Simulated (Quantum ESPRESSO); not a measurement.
## Sn K ELNES/XANES of SnSb (Stistaite, R-3m) from DFT

What does one-electron theory with a core hole give for the Sn K edge of SnSb (Stistaite, R-3m)?

Method: X-ray absorption near-edge structure, plane-wave PAW LDA, one-electron final states by a Lanczos continued fraction, in Quantum ESPRESSO 7.5.

The database entry behind the starting cell is an old determination (1935), so it need not match the best structure at ambient conditions.

## 1. The structure

It takes space group R-3m (No. 166, trigonal). Conventional cell: a = 4.307 Å, b = 4.307 Å, c = 10.721 Å, α = 90.00°, β = 90.00°, γ = 120.00°. Nearest to Sb lie 6 Sn at 3.06 Å. Sn has 6 Sb at 3.06 Å nearest. Farther neighbours are not listed.

Coordinates:

```cif
data_structure
_symmetry_space_group_name_H-M 'P 1'
_symmetry_Int_Tables_number 1
_cell_length_a 4.3537
_cell_length_b 4.3537
_cell_length_c 4.3537
_cell_angle_alpha 59.289
_cell_angle_beta 59.289
_cell_angle_gamma 59.289
_cell_volume 57.41
loop_
_atom_site_label
_atom_site_type_symbol
_atom_site_fract_x
_atom_site_fract_y
_atom_site_fract_z
_atom_site_occupancy
Sb1 Sb 0.50000 0.50000 0.50000 1
Sn2 Sn 0.00000 0.00000 0.00000 1
```

## 2. The field without a hole

The ground state comes first: it tells whether the system has a gap, which decides how the excited electron is treated.

The PAW data sets are made with ld1.x, with reconstruction data.

File scf.in:

```
&control
   calculation='scf', prefix='x', pseudo_dir='../pp', outdir='tmp', tprnfor=.true.
/
&system
   ibrav=0, nat=2, ntyp=2, nbnd=14
   ecutwfc=47, ecutrho=280
   occupations='smearing', smearing='mv', degauss=0.015
/
&electrons
   conv_thr=2.0e-08, electron_maxstep=120
   mixing_beta=0.5
/
ATOMIC_SPECIES
Sb 1.0 Sb.lda-n-kjpaw.UPF
Sn3 1.0 Sn.lda-dn-kjpaw.UPF
CELL_PARAMETERS angstrom
  2.15341468 1.24327455 3.57374739
  -2.15341468 1.24327455 3.57374739
  0.00000000 -2.48654909 3.57374739
ATOMIC_POSITIONS crystal
Sb   0.50000000 0.50000000 0.50000000
Sn3  0.00000000 0.00000000 0.00000000
K_POINTS automatic
8 8 8 0 0 0
```

Launch:

```bash
OMP_NUM_THREADS=1 mpirun --oversubscribe --bind-to none -np 4 pw.x -nk 4 -in scf.in > scf.out
```

The program printed:

```text
     [... banner and references ...]
using ibrav=0 with symmetry is DISCOURAGED, use correct ibrav instead

     G-vector sticks info
     --------------------

     Using Slab Decomposition

     bravais-lattice index     =            0
     lattice parameter (alat)  =       8.2273  a.u.
     unit-cell volume          =     387.4061 (a.u.)^3
     number of atoms/cell      =            2
     number of atomic types    =            2
     number of electrons       =        19.00
     number of Kohn-Sham states=           14
     kinetic-energy cutoff     =      47.0000  Ry
     charge density cutoff     =     280.0000  Ry
     scf convergence threshold =      2.0E-08
     mixing beta               =       0.5000
     number of iterations used =            8  plain     mixing
     Exchange-correlation= SLA  PZ   NOGX NOGC
                           (   1   1   0   0   0   0   0)

     celldm(1)=   8.227277  celldm(2)=   0.000000  celldm(3)=   0.000000
     celldm(4)=   0.000000  celldm(5)=   0.000000  celldm(6)=   0.000000

     crystal axes: (cart. coord. in units of alat)
               a(1) = (   0.494619   0.285568   0.820855 )
               a(2) = (  -0.494619   0.285568   0.820855 )
               a(3) = (   0.000000  -0.571136   0.820855 )

     reciprocal axes: (cart. coord. in units 2 pi/alat)
               b(1) = (  1.010880  0.583632  0.406081 )
               b(2) = ( -1.010880  0.583632  0.406081 )
               b(3) = (  0.000000 -1.167264  0.406081 )

     PseudoPot. #1 for Sb:     Pseudo is Projector augmented-wave + core cor, Zval =  5.0

     PseudoPot. #2 for Sn:     Pseudo is Projector augmented-wave + core cor, Zval = 14.0

     atomic species   valence    mass     pseudopotential
     Sb                5.00     1.00000     Sb( 1.00)
     Sn3              14.00     1.00000     Sn( 1.00)

     12 Sym. Ops., with inversion, found

   Cartesian axes

     site n.     atom                  positions (alat units)
         1        Sb     tau(   1) = (   0.0000000   0.0000000   1.2312829  )
         2        Sn3    tau(   2) = (   0.0000000   0.0000000   0.0000000  )

     number of k points=    65  Marzari-Vanderbilt smearing, width (Ry)=  0.0150
                       cart. coord. in units 2pi/alat
        k(    1) = (   0.0000000   0.0000000   0.0000000), wk =   0.0039062
        k(    2) = (   0.0000000  -0.1459080   0.0507601), wk =   0.0234375
        k(    3) = (   0.0000000  -0.2918159   0.1015201), wk =   0.0234375
        k(    4) = (   0.0000000  -0.4377239   0.1522802), wk =   0.0234375
        k(    5) = (  -0.0000000   0.5836318  -0.2030403), wk =   0.0117188
[...]
k(   63) = (   0.8845200   0.5106779  -0.2538003), wk =   0.0234375
        k(   64) = (   0.8845200   0.3647699  -0.2030403), wk =   0.0234375
        k(   65) = (  -0.0000000   0.0000000  -0.6091208), wk =   0.0039062

     Dense  grid:    30665 G-vectors     FFT dimensions: (  45,  45,  45)

     Smooth grid:    16811 G-vectors     FFT dimensions: (  36,  36,  36)

     Initial potential from superposition of free atoms

     starting charge      18.9984, renormalised to      19.0000
     Starting wfcs are   13 randomized atomic wfcs +    1 random wfcs
     Checking if some PAW data can be deallocated...

     per-process dynamical memory:    49.5 Mb

     Self-consistent Calculation

     iteration #  1     ecut=    47.00 Ry     beta= 0.50
     Davidson diagonalization with overlap
     ethr =  1.00E-02,  avg # of iterations =  4.3

     Threshold (ethr) on eigenvalues was too large:
     Diagonalizing with lowered threshold

     Davidson diagonalization with overlap
     ethr =  4.06E-05,  avg # of iterations =  6.8

     total energy              =    -767.96794194 Ry
     estimated scf accuracy    <       0.00770654 Ry

     iteration #  2     ecut=    47.00 Ry     beta= 0.50
     Davidson diagonalization with overlap
[...]
k =-0.1264 0.6566-0.1523 (  2097 PWs)   bands (ev):

[...]
k =-0.1264 0.5107-0.1015 (  2106 PWs)   bands (ev):

[...]
k =-0.1264 0.3648-0.0508 (  2103 PWs)   bands (ev):

[...]
k =-0.1264 0.2189-0.0000 (  2095 PWs)   bands (ev):

[...]
k =-0.2527-0.1459 0.2030 (  2095 PWs)   bands (ev):

[...]
k =-0.2527-0.2918 0.2538 (  2107 PWs)   bands (ev):

[...]
k =-0.3791-0.2189 0.3046 (  2103 PWs)   bands (ev):

[...]
k = 0.5054 0.2918-0.4061 (  2106 PWs)   bands (ev):

[...]
k = 0.0000 0.0000 0.1523 (  2118 PWs)   bands (ev):

[...]
k = 0.0000-0.1459 0.2030 (  2104 PWs)   bands (ev):

[...]
k = 0.0000-0.2918 0.2538 (  2105 PWs)   bands (ev):

[...]
k =-0.0000 0.2918 0.0508 (  2097 PWs)   bands (ev):

[...]
k =-0.1264-0.0730 0.2538 (  2098 PWs)   bands (ev):

[...]
k =-0.1264-0.2189 0.3046 (  2101 PWs)   bands (ev):

[...]
k =-0.1264 0.5107 0.0508 (  2106 PWs)   bands (ev):

[...]
k =-0.1264 0.3648 0.1015 (  2100 PWs)   bands (ev):

[...]
k =-0.2527-0.1459 0.3553 (  2107 PWs)   bands (ev):

[...]
k =-0.2527 0.8754-0.0000 (  2114 PWs)   bands (ev):

[...]
k =-0.2527 0.7295 0.0508 (  2118 PWs)   bands (ev):

[...]
k =-0.2527 0.5836 0.1015 (  2114 PWs)   bands (ev):

[...]
k = 0.6318 0.3648-0.3553 (  2122 PWs)   bands (ev):

[...]
k = 0.6318 0.2189-0.3046 (  2120 PWs)   bands (ev):

[...]
k = 0.6318 0.0730-0.2538 (  2117 PWs)   bands (ev):

[...]
k = 0.6318-0.0730-0.2030 (  2110 PWs)   bands (ev):

[...]
k = 0.5054 0.2918-0.2538 (  2104 PWs)   bands (ev):

[...]
k = 0.0000 0.0000 0.3046 (  2103 PWs)   bands (ev):

[...]
k = 0.0000-0.1459 0.3553 (  2103 PWs)   bands (ev):

[...]
k =-0.0000 0.8754-0.0000 (  2107 PWs)   bands (ev):

[...]
k =-0.1264-0.0730 0.4061 (  2103 PWs)   bands (ev):

[...]
k = 0.6318 0.3648-0.2030 (  2116 PWs)   bands (ev):

[...]
k =-0.0000 0.0000 0.4568 (  2114 PWs)   bands (ev):

[...]
k =-0.0000 1.0214 0.1015 (  2107 PWs)   bands (ev):

[...]
k =-0.0000 0.8754 0.1523 (  2114 PWs)   bands (ev):

[...]
k = 0.8845 0.5107-0.2538 (  2109 PWs)   bands (ev):

   -13.1968 -13.1921 -13.1676 -13.1619 -13.1601  -1.5571   0.2034   6.4829
     7.0623   7.8599  10.3030  10.7787  11.6420  15.2507

          k = 0.8845 0.3648-0.2030 (  2110 PWs)   bands (ev):

   -13.1990 -13.1905 -13.1662 -13.1634 -13.1584  -1.2394   0.3344   5.2747
     5.5447   8.8248   9.4842  12.8446  13.3716  15.0351

          k =-0.0000 0.0000-0.6091 (  2096 PWs)   bands (ev):

   -13.1946 -13.1946 -13.1683 -13.1609 -13.1609  -1.5653  -0.0848   7.9921
     7.9921   9.0702   9.0702   9.4102   9.7726  17.4251

     the Fermi energy is     7.9743 ev

!    total energy              =    -767.96878434 Ry
     total all-electron energy =    -25296.340134 Ry
     estimated scf accuracy    <          2.5E-09 Ry
     smearing contrib. (-TS)   =       0.00067564 Ry
     internal energy E=F+TS    =    -767.96945999 Ry

     The total energy is F=E-TS. E is the sum of the following terms:
     one-electron contribution =     -64.91367259 Ry
     hartree contribution      =      45.57445647 Ry
     xc contribution           =     -59.63615162 Ry
     ewald contribution        =    -100.74477380 Ry
     one-center paw contrib.   =    -588.24931844 Ry

     convergence has been achieved in   7 iterations

     Forces acting on atoms (cartesian axes, Ry/au):

     atom    1 type  1   force =     0.00000000    0.00000000    0.00000000
     atom    2 type  2   force =     0.00000000    0.00000000    0.00000000

     Total force =     0.000000     Total SCF correction =     0.000000

     XML data file, charge density, pseudopotentials, collected wavefunctions

=------------------------------------------------------------------------------=
   JOB DONE.
=------------------------------------------------------------------------------=
```

Wall time 7.4 s (4 MPI ranks of Intel Xeon Platinum 8488C (Sapphire Rapids), shared host); peak memory 0.1 GiB; 29 s of CPU time.

Absorbing atoms carry a label of their own (element plus a letter or digit), as the spectrum program needs them as separate species.

The mesh shows no gap, so the system is treated as a metal and the core electron is put at the Fermi level (neutral cell).

## 3. Spectrum without a core hole, Sn atom 2

This cheap baseline ignores the attraction of the hole: it shows the absorber's empty states as they are in the ground state.

The absorber has 6 Sb at 3.06 Å (octahedral, site symmetry -3m).

File xspectra.in:

```
&input_xspectra
   calculation='xanes_dipole', edge='K'
   prefix='x', outdir='tmp', xiabs=2, xe0=7.9743
   xonly_plot=.false., x_save_file='xanes.sav'
   xniter=3000, xcheck_conv=20, xerror=0.005
   xcoordcrys=.false., xepsilon(1)=1, xepsilon(2)=0, xepsilon(3)=0
/
&plot
   xnepoint=501, xemin=-10, xemax=70, terminator=.true., cut_occ_states=.true.
   xgamma=0.4
/
&pseudos
   filecore='../Sn.wfc'
/
&cut_occ
   cut_desmooth=0.1, cut_stepl=0.05, cut_stepu=0.05, cut_ierror=1e-5
/
7 7 7 0 0 0
```

Launch:

```bash
OMP_NUM_THREADS=1 mpirun --oversubscribe --bind-to none -np 4 xspectra.x -nk 4 -in xspectra.in > xspectra.out
```

The program printed:

```text
     [... banner and references ...]
Reading input_file

     calculation: xanes_dipole

     xepsilon  [cartesian coordinates]:   1.000000   0.000000   0.000000

     xonly_plot: FALSE
        => complete calculation: Lanczos + spectrum plot

     filecore (core-wavefunction file): ../Sn.wfc

     main plot parameters:
        cut_occ_states: TRUE
        gamma_mode:  constant
        -> using xgamma [eV]:  0.40
        xemin [eV]: -10.00
        xemax [eV]:  70.00
        xnepoint:  501
        xe0 [eV]:   7.974300 (energy zero read in input file)

[...]
x_save_file name:
     ->  xanes.sav
     x_save_file version:  2

     ... End STEP 1 ...

     ... Begin STEP 2 ...

     The spectrum is calculated using the following parameters:
        xe0 [eV]:    7.9743
        the occupied states are elimintate from the spectrum
        xemin [eV]: -10.00
        xemax [eV]:  70.00
        xnepoint:  501
        constant broadening parameter [eV]:    0.400
        Core level energy [eV]: -0.2920E+05
         (from electron binding energy of neutral atoms in X-ray data booklet)

     Cross-section successfully written in xanes.dat

     ... End STEP 2 ...

                                END JOB XSpectra
```

Wall time 61 s (4 MPI ranks); peak memory 0.09 GiB.

The core hole lives too briefly for so narrow a line (tabulated full width 8.5 eV). The run keeps xgamma small, and the tables are broadened afterwards: Lorentzian half width 4.25 eV (not a setting of the program: the run's 0.4 eV curve was folded afterwards with a further Lorentzian).

The Sn K spectrum, Sn atom 2, no core hole (energy from the energy zero of the input (xe0, at the border of filled and empty states); intensity scaled to a mean of 1 over the first 20 eV; folded afterwards to Lorentzian half width 4.25 eV; the points at xe0, where the cut of filled states can leave a spike, are interpolated):

| E (eV) | intensity |
| --- | --- |
| -2.0 | 0.46 |
| -1.5 | 0.50 |
| -1.0 | 0.55 |
| -0.5 | 0.61 |
| 0.0 | 0.66 |
| 0.5 | 0.72 |
| 1.0 | 0.78 |
| 1.5 | 0.83 |
| 2.0 | 0.89 |
| 2.5 | 0.94 |
| 3.0 | 0.98 |
| 3.5 | 1.02 |
| 4.0 | 1.05 |
| 4.5 | 1.08 |
| 5.0 | 1.10 |
| 5.5 | 1.11 |
| 6.0 | 1.11 |
| 6.5 | 1.11 |
| 7.0 | 1.10 |
| 7.5 | 1.09 |
| 8.0 | 1.08 |
| 8.5 | 1.06 |
| 9.0 | 1.04 |
| 9.5 | 1.03 |
| 10.0 | 1.02 |
| 10.5 | 1.01 |
| 11.0 | 1.00 |
| 11.5 | 0.99 |
| 12.0 | 0.98 |
| 12.5 | 0.98 |
| 13.0 | 0.98 |
| 13.5 | 0.97 |
| 14.0 | 0.97 |
| 14.5 | 0.98 |
| 15.0 | 0.98 |
| 15.5 | 0.98 |
| 16.0 | 0.99 |
| 16.5 | 1.00 |
| 17.0 | 1.00 |
| 17.5 | 1.01 |
| 18.0 | 1.02 |
| 18.5 | 1.04 |
| 19.0 | 1.05 |
| 19.5 | 1.06 |
| 20.0 | 1.08 |
| 20.5 | 1.09 |
| 21.0 | 1.11 |
| 21.5 | 1.12 |
| 22.0 | 1.14 |
| 22.5 | 1.16 |
| 23.0 | 1.18 |
| 23.5 | 1.19 |
| 24.0 | 1.20 |
| 24.5 | 1.21 |
| 25.0 | 1.22 |
| 25.5 | 1.23 |
| 26.0 | 1.23 |
| 26.5 | 1.23 |
| 27.0 | 1.23 |
| 27.5 | 1.22 |
| 28.0 | 1.21 |
| 28.5 | 1.21 |
| 29.0 | 1.20 |
| 29.5 | 1.19 |
| 30.0 | 1.18 |
| 30.5 | 1.17 |
| 31.0 | 1.16 |
| 31.5 | 1.15 |
| 32.0 | 1.14 |

Main maxima below 30 eV (height): 6.2 eV (1.11) and 26.2 eV (1.23). A K edge sees empty p states on the absorber.

## 4. Reference energy of the supercell

The photon energy needs a difference of total energies, so the cell and mesh of the coming hole run are first run without a hole.

File scf.in:

```
&control
   calculation='scf', prefix='x', pseudo_dir='../pp', outdir='tmp', tprnfor=.true.
/
&system
   ibrav=0, nat=8, ntyp=2, nbnd=47
   ecutwfc=47, ecutrho=280
   occupations='smearing', smearing='mv', degauss=0.015
/
&electrons
   conv_thr=8.0e-08, electron_maxstep=120
   mixing_beta=0.5
/
ATOMIC_SPECIES
Sb 1.0 Sb.lda-n-kjpaw.UPF
Sn 1.0 Sn.lda-dn-kjpaw.UPF
CELL_PARAMETERS angstrom
  -4.30682936 2.48654909 -3.57374739
  4.30682936 2.48654909 -3.57374739
  0.00000000 -4.97309819 -3.57374739
ATOMIC_POSITIONS crystal
Sb   0.50000000 0.50000000 0.50000000
Sb   0.00000000 0.50000000 0.00000000
Sb   0.50000000 0.00000000 0.00000000
Sb   0.00000000 0.00000000 0.50000000
Sn   0.00000000 0.00000000 0.00000000
Sn   0.50000000 0.00000000 0.50000000
Sn   0.00000000 0.50000000 0.50000000
Sn   0.50000000 0.50000000 0.00000000
K_POINTS automatic
4 4 4 0 0 0
```

Launch:

```bash
OMP_NUM_THREADS=1 mpirun --oversubscribe --bind-to none -np 4 pw.x -nk 4 -in scf.in > scf.out
```

The program printed:

```text
     [... banner and references ...]
[banner, memory and clock lines left out]
Found identity + (  0.5000 -0.0000  0.5000) symmetry
     This is a supercell, fractional translations are disabled
     using ibrav=0 with symmetry is DISCOURAGED, use correct ibrav instead

     G-vector sticks info

     bravais-lattice index     =            0
     lattice parameter (alat)  =      11.5727  a.u.
     unit-cell volume          =    1549.6243 (a.u.)^3
[...]
atom    1 type  1   force =     0.00000000   -0.00000000    0.00000000
     atom    2 type  1   force =     0.00000000    0.00000000    0.00000000
     atom    3 type  1   force =     0.00000000    0.00000000    0.00000000
[...]
atom    7 type  2   force =     0.00000000    0.00000000    0.00000000
     atom    8 type  2   force =     0.00000000    0.00000000    0.00000000

     Total force =     0.000000     Total SCF correction =     0.000000

     XML data file, charge density, pseudopotentials, collected wavefunctions
[key lines of the parts left out:]
!    total energy              =   -3071.88435968 Ry
the Fermi energy is     7.8718 ev
convergence has been achieved in   9 iterations
```

The job ended after 32 s (4 MPI ranks; peak memory 0.25 GiB; 2.2 min of CPU time).

Reference energy: -1376697.090 eV with the cores included.

## 5. The atom with a core hole

The frozen core must hold the hole, so the absorber gets a data set of its own.

File Sn.lda-dn-kjpaw-1sch.ld1.in:

```
&input
   title='Sn', zed=50., rel=1, iswitch=3, dft='PZ',
   config='1s1 2s2 2p6 3s2 3p6 3d10 4s2 4p6 5s2 5p3 4d10'
/
&inputp
   file_pseudopw='Sn.lda-dn-kjpaw-1sch.UPF', author='',
   lpaw=.true.,
   pseudotype=3,
   lloc=-1,
   rcloc=1.9,
   which_augfun='PSQ',
   rmatch_augfun_nc=.true.,
   nlcc=.true.,
   new_core_ps=.true.,
   rcore=1.2,
   tm=.true.,
   zval=15,
   lgipaw_reconstruction=.true., use_paw_as_gipaw=.true.
/
6
5S  1  0  2.00  0.00  1.80  2.00  0.0
5S  1  0  0.00  3.00  1.80  2.00  0.0
5P  2  1  3.00  0.00  2.00  2.30  0.0
5P  2  1  0.00  6.00  2.00  2.30  0.0
4D  3  2  10.00  0.00  1.30  1.60  0.0
4D  3  2  0.00  4.50  1.30  1.60  0.0
```

Launch:

```bash
ld1.x < Sn.lda-dn-kjpaw-1sch.ld1.in > Sn.lda-dn-kjpaw-1sch.ld1.out
```

The program printed:

```text
     [... banner and references ...]
PAW data will be used for GIPAW calculation
     --------------------------- All-electron run ----------------------------

     Sn
     scalar relativistic calculation

     atomic number is 50.00
     dft =PZ   lsd =0 sic =0 latt =0  beta=0.20 tr2=1.0E-14
     Exchange-correlation= PZ
                           (   1   1   0   0   0   0   0)
     mesh =1243 r(mesh) = 100.78374 a.u. xmin = -7.00 dx = 0.01250
     1 Ry =  13.60569312 eV, c = 137.03599908

     n l     nl                  e(Ry)          e(Ha)          e(eV)
     1 0     1S 1( 1.00)     -2178.3538     -1089.1769    -29638.0132
     2 0     2S 1( 2.00)      -334.3177      -167.1588     -4548.6235
     2 1     2P 1( 6.00)      -303.5703      -151.7852     -4130.2848
[...]
3 2     3D 1(10.00)       -38.0308       -19.0154      -517.4355
[...]
4 2     4D 1(10.00)        -2.4850        -1.2425       -33.8096

     final scf error:  5.2E-15 reached in  44 iterations

     Etot =  -10190.892875 Ry,   -5095.446438 Ha, -138654.161107 eV

     Ekin =   10562.472968 Ry,    5281.236484 Ha,  143709.765817 eV
     Encl =  -25145.689150 Ry,  -12572.844575 Ha, -342124.529940 eV
     Eh   =    4680.620857 Ry,    2340.310429 Ha,   63683.091009 eV
     Exc  =    -288.297550 Ry,    -144.148775 Ha,   -3922.487994 eV

     normalization and overlap integrals

     s(1S/1S) =  1.000000  <r> =   0.0289  <r2> =    0.0011  r(max) =   0.0188
     s(1S/2S) = -0.013463
     s(1S/3S) = -0.005650
     s(1S/4S) = -0.002550
[...]
s(2S/2S) =  1.000000  <r> =   0.1238  <r2> =    0.0181  r(max) =   0.1054
[...]
s(2P/2P) =  1.000000  <r> =   0.1074  <r2> =    0.0141  r(max) =   0.0832
[...]
Encl =  -25145.689150 Ry,  -12572.844575 Ha, -342124.529940 eV
     Eh   =    4680.620857 Ry,    2340.310429 Ha,   63683.091009 eV
     Exc  =    -288.297550 Ry,    -144.148775 Ha,   -3922.487994 eV

     normalization and overlap integrals

[...]
s(3S/5S) = -0.000336
[...]
s(3P/5P) = -0.000227
     s(3D/3D) =  1.000000  <r> =   0.3054  <r2> =    0.1106  r(max) =   0.2436
     s(3D/4D) = -0.000575
     s(4S/4S) =  1.000000  <r> =   0.7959  <r2> =    0.7170  r(max) =   0.7229
     s(4S/5S) = -0.000211
     s(4P/4P) =  1.000000  <r> =   0.8533  <r2> =    0.8320  r(max) =   0.7599
     s(4P/5P) = -0.000141
     s(5S/5S) =  1.000000  <r> =   2.2326  <r2> =    5.6810  r(max) =   1.8926
     s(5P/5P) =  1.000000  <r> =   2.9023  <r2> =    9.8115  r(max) =   2.3408
     s(4D/4D) =  1.000000  <r> =   1.0300  <r2> =    1.2551  r(max) =   0.8504

     ------------------------ End of All-electron run ------------------------

     ---------------------- Testing the pseudopotential ----------------------

     Sn
     scalar relativistic calculation

     atomic number is 50.00   valence charge is 15.00
     dft = SLA  PZ   NOGX NOGC   lsd =0 sic =0 latt =0  beta=0.20 tr2=1.0E-14
     mesh =1243 r(mesh) = 100.78374 xmin = -7.00 dx = 0.01250

     n l     nl             e AE (Ry)        e PS (Ry)    De AE-PS (Ry)
     1 0     5S   1( 2.00)       -0.94713       -0.94713        0.00000
     2 1     5P   1( 3.00)       -0.36885       -0.36886        0.00000
     3 2     4D   1(10.00)       -2.48496       -2.48496        0.00000

     eps = 5.3E-15  iter =  3

     Etot =  -10190.892875 Ry,   -5095.446438 Ha, -138654.161107 eV
     Etotps =  -423.811402 Ry,    -211.905701 Ha,   -5766.247881 eV

     Ekin =     296.539723 Ry,     148.269862 Ha,    4034.628475 eV
     Encl =    -572.611841 Ry,    -286.305921 Ha,   -7790.780992 eV
     Ehrt =     140.558260 Ry,      70.279130 Ha,    1912.392556 eV
     Ecxc =    -288.297545 Ry,    -144.148772 Ha,   -3922.487920 eV
     (Ecc =     -23.285519 Ry,     -11.642759 Ha,    -316.815619 eV)

     ---------------------- End of pseudopotential test ----------------------
```

Elapsed: 0.99 s, on 1 MPI rank; peak memory 0.13 GiB.

Removing the core electron and adding it to the valence shell costs the free atom 29290.9 eV.

(Continued in part 2 of 3.)

[Banner, clock and machine lines of the logs are left out without a mark of their own.]

[Logs are printed without paths, hosts, clocks, repeated set-up lines and the standing remarks that a program may print on its own settings, such as how far it seeks lower states.]

[Hosts, paths, dates, database ids (printed as entryN), source tags and the programs' standing remarks are cut or masked in the printed files.]

[Lists of maxima count a maximum above −3 eV only where it reaches 4 % of the highest in the window and stands out from its surroundings by 2 % of it (1.5 % where it reaches 55 %); shoulders and weaker maxima are passed over, and of the rest the first, up to two pre-edge ones and the few strongest are named.]
